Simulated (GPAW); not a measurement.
# V L₃-edge XANES of LaVO3 (Pm-3m)

What does one-electron theory with a core hole give for the V L₃ edge of LaVO3 (Pm-3m)?

Program: GPAW 26.7.0. Level of theory: X-ray absorption from dipole matrix elements to empty bands, plane-wave PAW LDA+U, without spin-orbit coupling. Results are calculated unless marked as measured.

Most raw output is cut from this account.

## 1. Starting point

Symmetry: Pm-3m, No. 221, cubic system. The conventional cell has a = 3.910 Å, b = 3.910 Å, c = 3.910 Å, α = 90.00°, β = 90.00°, γ = 90.00°. Nearest to La lie 12 O at 2.76 Å. Nearest to V lie 6 O at 1.96 Å. Nearest to O lie 2 V at 1.96 Å and 4 La at 2.76 Å. Farther neighbours and most contacts between anions are not listed.

Coordinates:

```cif
data_structure
_symmetry_space_group_name_H-M 'Pm-3m'
_symmetry_Int_Tables_number 221
_cell_length_a 3.9100
_cell_length_b 3.9100
_cell_length_c 3.9100
_cell_angle_alpha 90.000
_cell_angle_beta 90.000
_cell_angle_gamma 90.000
_cell_volume 59.78
loop_
_atom_site_label
_atom_site_type_symbol
_atom_site_symmetry_multiplicity
_atom_site_Wyckoff_symbol
_atom_site_fract_x
_atom_site_fract_y
_atom_site_fract_z
_atom_site_occupancy
La1 La 1 a 0.00000 0.00000 0.00000 1
V1 V 1 b 0.50000 0.50000 0.50000 1
O1 O 3 c 0.50000 0.00000 0.50000 1
```

## 2. The field without a hole

A plain self-consistent run shows whether there is a gap and which moments survive; both decide the set-up of the core-hole run.

The input, scf.py:

```python
import numpy as np
from ase import Atoms
from ase.parallel import parprint, paropen
from gpaw import GPAW, PW, FermiDirac, Mixer, MixerDif, setup_paths
from gpaw.test import gen
setup_paths.insert(0, '.')
gen('V', name='nch2p', xcname='LDA', corehole=(2, 1, 0), write_xml=True)
from gpaw.mpi import world
world.barrier()

atoms = Atoms('La2V2O6',
    cell=[[3.91, 3.91, 0],
     [0, 3.91, 3.91],
     [3.91, 0, 3.91]],
    scaled_positions=[[0, 0, 0],
     [0.5, 0.5, 0.5],
     [0.25, 0.25, 0.25],
     [0.75, 0.75, 0.75],
     [0, 0, 0.5],
     [0.5, 0.5, 0],
     [0, 0.5, 0],
     [0.5, 0, 0.5],
     [0.5, 0, 0],
     [0, 0.5, 0.5]],
    magmoms=[0.0, 0.0, 2.0, -2.0, 0.0, 0.0, 0.0, 0.0, 0.0, 0.0],
    pbc=True)
atoms.calc = calc = GPAW(legacy_gpaw=True, mode=PW(500), xc='LDA', setups={'V': ':d,4', 2: 'nch2p:d,4'},
    kpts={'size': (6, 6, 6), 'gamma': True}, occupations=FermiDirac(0.05),
    charge=0, mixer=MixerDif(0.05, 8, 50), maxiter=150,
    convergence={'density': 0.0001}, txt='scf.txt')
energy = atoms.get_potential_energy() + calc.get_reference_energy()
ef = calc.get_fermi_level()
out = dict(energy=energy, fermi=ef, forces=atoms.get_forces().tolist(), magmoms=atoms.get_magnetic_moments().tolist())
parprint(f'all-electron energy {energy:.4f} eV, Fermi level {ef:.4f} eV')
ev = np.array([[calc.get_eigenvalues(k, s) for k in range(len(calc.get_ibz_k_points()))] for s in range(calc.get_number_of_spins())])
out['homo'], out['lumo'], out['counts'] = ev[ev < ef].max(), ev[ev > ef].min(), sorted(set((ev < ef).sum((0, 2)).tolist()))
out['filled'] = (ev[:, 0] < ef).sum(1).tolist()
import json
with paropen('out.json', 'w') as f:
    json.dump(out, f)
```

On the command line:

```sh
$ OMP_NUM_THREADS=1 mpirun -n 4 gpaw python scf.py
```

The job ended after 7.9 min (4 MPI ranks of Arm Neoverse N1, shared host; peak memory 0.45 GiB; 32 min of CPU time).

The mesh shows no gap, so the system is treated as a metal and the core electron is put at the Fermi level (neutral cell).

Site moments (μB): 0.00, 0.00, 1.74, -1.77, 0.00, 0.00, 0.00, 0.00, 0.00, 0.00.

## 3. Spectrum without a core hole, 

Without a hole the spectrum is the empty density of states of the right symmetry on the absorber, weighted by matrix elements. It needs only the small cell and serves as the baseline. The data set with a hole of occupation 0 only carries the core orbital.

The input, xas.py:

```python
import numpy as np
from ase import Atoms
from ase.parallel import parprint, paropen
from gpaw import GPAW, PW, FermiDirac, Mixer, MixerDif, setup_paths
from gpaw.test import gen
setup_paths.insert(0, '.')
gen('V', name='nch2p', xcname='LDA', corehole=(2, 1, 0), write_xml=True)
from gpaw.mpi import world
world.barrier()

atoms = Atoms('La2V2O6',
    cell=[[3.91, 3.91, 0],
     [0, 3.91, 3.91],
     [3.91, 0, 3.91]],
    scaled_positions=[[0, 0, 0],
     [0.5, 0.5, 0.5],
     [0.25, 0.25, 0.25],
     [0.75, 0.75, 0.75],
     [0, 0, 0.5],
     [0.5, 0.5, 0],
     [0, 0.5, 0],
     [0.5, 0, 0.5],
     [0.5, 0, 0],
     [0, 0.5, 0.5]],
    magmoms=[0.0, 0.0, 2.0, -2.0, 0.0, 0.0, 0.0, 0.0, 0.0, 0.0],
    pbc=True)
atoms.calc = calc = GPAW(legacy_gpaw=True, mode=PW(500), xc='LDA', setups={'V': ':d,4', 2: 'nch2p:d,4'},
    kpts={'size': (8, 8, 8), 'gamma': True}, occupations=FermiDirac(0.1),
    charge=0, mixer=MixerDif(0.05, 8, 50), maxiter=150,
    convergence={'density': 0.0001}, txt='scf.txt')
energy = atoms.get_potential_energy() + calc.get_reference_energy()
ef = calc.get_fermi_level()
out = dict(energy=energy, fermi=ef, forces=atoms.get_forces().tolist(), magmoms=atoms.get_magnetic_moments().tolist())
parprint(f'all-electron energy {energy:.4f} eV, Fermi level {ef:.4f} eV')
ev = np.array([[calc.get_eigenvalues(k, s) for k in range(len(calc.get_ibz_k_points()))] for s in range(calc.get_number_of_spins())])
out['homo'], out['lumo'], out['counts'] = ev[ev < ef].max(), ev[ev > ef].min(), sorted(set((ev < ef).sum((0, 2)).tolist()))
out['filled'] = (ev[:, 0] < ef).sum(1).tolist()

from ase.units import Ha
from gpaw.xas import dipole_matrix_elements
nb = int(calc.get_number_of_electrons() / 2) + 94
top, nb = nb, nb + 8 + nb // 12
nscf = calc.fixed_density(kpts={'size': (7, 7, 7), 'gamma': True}, nbands=nb,
    convergence={'bands': top, 'eigenstates': 1e-5}, maxiter=60, txt='nscf.txt')
cell = atoms.cell.array
ops = [cell.T @ U.T @ np.linalg.inv(cell.T) for U in nscf.wfs.kd.symmetry.op_scc]
E = np.arange(-25, 34, 0.1)
fwhm = np.interp(E, [4, 25], [0.9, 3.5])
Y, X, zero, highest = 0, 0, 1e9, 1e9
for spin in range(nscf.get_number_of_spins()):
    wfs = nscf.wfs
    A = dipole_matrix_elements(wfs.setups[2])
    eps = np.zeros((wfs.kd.nibzkpts, nb))
    d = np.zeros((3, A.shape[1], wfs.kd.nibzkpts, nb), complex)
    for kpt in wfs.kpt_u:
        if kpt.s == spin and 2 in kpt.P_ani:
            eps[kpt.k] = kpt.eps_n * Ha
            d[:, :, kpt.k] = (kpt.weight * wfs.nspins / 2) ** 0.5 * np.inner(A, kpt.P_ani[2])
    world.sum(eps)
    world.sum(d)
    T = np.einsum('amkn,bmkn->abkn', d, d.conj()).real
    T = sum(np.einsum('ai,ijkn,bj->abkn', R, T, R) for R in ops) / len(ops)
    empty = eps > ef
    zero, highest = min(zero, eps[empty].min()), min(highest, eps[:, top - 1].min())
    lines = [(eps, T, empty)] if spin == 0 else lines + [(eps, T, empty)]
for eps, T, empty in lines:
    f = np.einsum('aakn->akn', T).reshape(3, -1)
    x = eps.ravel() - zero
    w = np.interp(x, E, fwhm) / 2.35482
    g = np.exp(-0.5 * ((E[:, None] - x) / w) ** 2) / (w * (2 * np.pi) ** 0.5)
    Y = Y + (f * empty.ravel()) @ g.T
    X = X + (f * ~empty.ravel()) @ g.T
out.update(E=E.round(2).tolist(), xas=Y.tolist(), xes=X.tolist(), zero=zero, valid=highest - zero, nk=len(eps), nb=nb)
for i in range(0, len(E), 10):
    parprint(f'{E[i]:7.2f}', *(f'{v:10.3e}' for v in Y[:, i]))
import json
with paropen('out.json', 'w') as f:
    json.dump(out, f)
```

On the command line:

```sh
$ OMP_NUM_THREADS=1 mpirun -n 4 gpaw python xas.py
```

Wall time 16 min (4 MPI ranks); peak memory 0.05 GiB.

The run was cut off at its time limit.

The time allowed ran out, so this step gives no result.

## 4. Cell without a hole, the energy reference

The photon energy needs a difference of total energies, so the cell and mesh of the coming hole run are first run without a hole.

scf.py, as its differences from that of step 2:

```diff
@@ -27,3 +27,3 @@
 atoms.calc = calc = GPAW(legacy_gpaw=True, mode=PW(500), xc='LDA', setups={'V': ':d,4', 2: 'nch2p:d,4'},
-    kpts={'size': (6, 6, 6), 'gamma': True}, occupations=FermiDirac(0.05),
+    kpts={'size': (6, 6, 6), 'gamma': True}, occupations=FermiDirac(0.1),
     charge=0, mixer=MixerDif(0.05, 8, 50), maxiter=150,
```

On the command line:

```sh
$ OMP_NUM_THREADS=1 mpirun -n 4 gpaw python scf.py
```

It took 5.4 min on 4 MPI ranks; peak memory 0.45 GiB.

Reference energy: -525666.158 eV with the cores included.

## 5. Spectrum with XCH, V atom 3

The holes are 5.5 Å apart. In GPAW the data set carries the hole's charge, so charge=0 means a charged cell and charge=-1 a neutral one. The excited electron is kept in the cell, where it fills the lowest empty states and screens the hole. After the field has converged, empty bands are computed with the density fixed and the dipole matrix elements are summed.

The absorber has 6 O at 1.96 Å (octahedral, site symmetry m-3m).

xas.py, as its differences from that of step 3:

```diff
@@ -6,3 +6,3 @@
 setup_paths.insert(0, '.')
-gen('V', name='nch2p', xcname='LDA', corehole=(2, 1, 0), write_xml=True)
+gen('V', name='fch2p', xcname='LDA', corehole=(2, 1, 1), write_xml=True)
 from gpaw.mpi import world
@@ -26,5 +26,5 @@
     pbc=True)
-atoms.calc = calc = GPAW(legacy_gpaw=True, mode=PW(500), xc='LDA', setups={'V': ':d,4', 2: 'nch2p:d,4'},
-    kpts={'size': (8, 8, 8), 'gamma': True}, occupations=FermiDirac(0.1),
-    charge=0, mixer=MixerDif(0.05, 8, 50), maxiter=150,
+atoms.calc = calc = GPAW(legacy_gpaw=True, mode=PW(500), xc='LDA', setups={'V': ':d,4', 2: 'fch2p:d,4'},
+    kpts={'size': (6, 6, 6), 'gamma': True}, occupations=FermiDirac(0.1),
+    charge=-1, mixer=MixerDif(0.05, 8, 50), maxiter=150,
     convergence={'density': 0.0001}, txt='scf.txt')
@@ -46,3 +46,3 @@
 ops = [cell.T @ U.T @ np.linalg.inv(cell.T) for U in nscf.wfs.kd.symmetry.op_scc]
-E = np.arange(-25, 34, 0.1)
+E = np.arange(-6, 34, 0.1)
 fwhm = np.interp(E, [4, 25], [0.9, 3.5])
```

On the command line:

```sh
$ OMP_NUM_THREADS=1 mpirun -n 4 gpaw python xas.py
```

It took 9.6 min on 4 MPI ranks; peak memory 0.67 GiB.

The V L₃ spectrum, V atom 3, excited-electron core hole (neutral cell) (energy from the lowest empty level; intensity scaled to a mean of 1 over the first 20 eV):

| E (eV) | intensity |
| --- | --- |
| -2.0 | 0.00 |
| -1.4 | 0.00 |
| -0.8 | 0.00 |
| -0.2 | 0.00 |
| 0.4 | 0.00 |
| 1.0 | 0.06 |
| 1.6 | 0.87 |
| 2.2 | 3.87 |
| 2.8 | 8.63 |
| 3.4 | 6.11 |
| 4.0 | 2.71 |
| 4.6 | 1.96 |
| 5.2 | 1.62 |
| 5.8 | 1.35 |
| 6.4 | 0.78 |
| 7.0 | 0.23 |
| 7.6 | 0.04 |
| 8.2 | 0.01 |
| 8.8 | 0.01 |
| 9.4 | 0.02 |
| 10.0 | 0.02 |
| 10.6 | 0.03 |
| 11.2 | 0.05 |
| 11.8 | 0.10 |
| 12.4 | 0.15 |
| 13.0 | 0.19 |
| 13.6 | 0.24 |
| 14.2 | 0.31 |
| 14.8 | 0.39 |
| 15.4 | 0.45 |
| 16.0 | 0.47 |
| 16.6 | 0.47 |
| 17.2 | 0.47 |
| 17.8 | 0.45 |
| 18.4 | 0.42 |
| 19.0 | 0.37 |
| 19.6 | 0.30 |
| 20.2 | 0.24 |
| 20.8 | 0.21 |
| 21.4 | 0.20 |
| 22.0 | 0.21 |
| 22.6 | 0.21 |
| 23.2 | 0.21 |
| 23.8 | 0.20 |
| 24.4 | 0.19 |
| 25.0 | 0.19 |
| 25.6 | 0.19 |
| 26.2 | 0.21 |
| 26.8 | 0.24 |
| 27.4 | 0.28 |
| 28.0 | 0.31 |
| 28.6 | 0.32 |
| 29.2 | 0.32 |
| 29.8 | 0.31 |
| 30.4 | 0.30 |
| 31.0 | 0.29 |
| 31.6 | 0.29 |

Main maxima below 30 eV (height): 2.9 eV (8.88) and 16.2 eV (0.47). At an L edge the dipole rule selects empty d (and weakly s) states on the absorber, and the strong line at the onset measures the empty part of its d band. 2p–3d multiplets, which reshape such L edges, aren't in a one-electron spectrum.

The total-energy difference is 512.28 eV. One term is added: −2.57 eV, a third of the tabulated L₂–L₃ splitting, since the scalar-relativistic hole is their mean. The photon energy is then 509.72 eV. The tabulated edge of the element is 512.1 eV. The functional leaves an error of a few eV in such absolute values.

## 6. Outcome

```yaml
absorber_and_edge: V L₃, atom 3 of the ground-state input (counted from 1)
surroundings: 6 O at 1.96 Å (octahedral, site symmetry m-3m)
highest_intensity_below_24_ev: 2.9 eV above the zero, height 8.88
photon_energy_of_the_zero_with_the_added_terms: 509.7 eV (raw 512.3 eV; uncertain by a few eV)
```

In words: The V L₃ edge of atom 3, with 6 O at 1.96 Å (octahedral, site symmetry m-3m), has its highest intensity of the first 24 eV at 2.9 eV above the zero, near 513 eV in photon energy (uncertain by a few eV), 8.9 times the mean level of the first 20 eV (Gaussian full width 0.9 eV up to 4 eV, rising linearly to 3.5 eV at 25 eV). 1 further run of this session is left out of this account as redundant. The hole lies in one spin channel, while the script sums the empty states of both and takes the lower zero; where the two channels are split, this blurs and shifts the curve. One-electron theory leaves out the 2p–3d multiplets that shape measured L edges of 3d elements, and the L₂ edge isn't added. The unit cell's mesh shows no gap over 0.35 eV. That is right for a metallic compound; for a small-gap or correlated insulator it would be the fault of the functional or of the assumed magnetic order, and the hole would be screened too well. The spins start antiferromagnetically in a simple order, which needn't be the measured one; gap and edge can depend on it. The holes are only 5.5 Å apart, so the shape is probably not converged with cell size; no larger cell was run here. The structure is a published determination, not relaxed.

[Logs are printed without paths, hosts, clocks, repeated set-up lines and the standing remarks that a program may print on its own settings, such as how far it seeks lower states.]

[Hosts, paths, dates, database ids (printed as entryN), source tags and the programs' standing remarks are cut or masked in the printed files.]

[Lists of maxima count a maximum above −3 eV only where it reaches 4 % of the highest in the window and stands out from its surroundings by 2 % of it (1.5 % where it reaches 55 %); shoulders and weaker maxima are passed over, and of the rest the first, up to two pre-edge ones and the few strongest are named.]
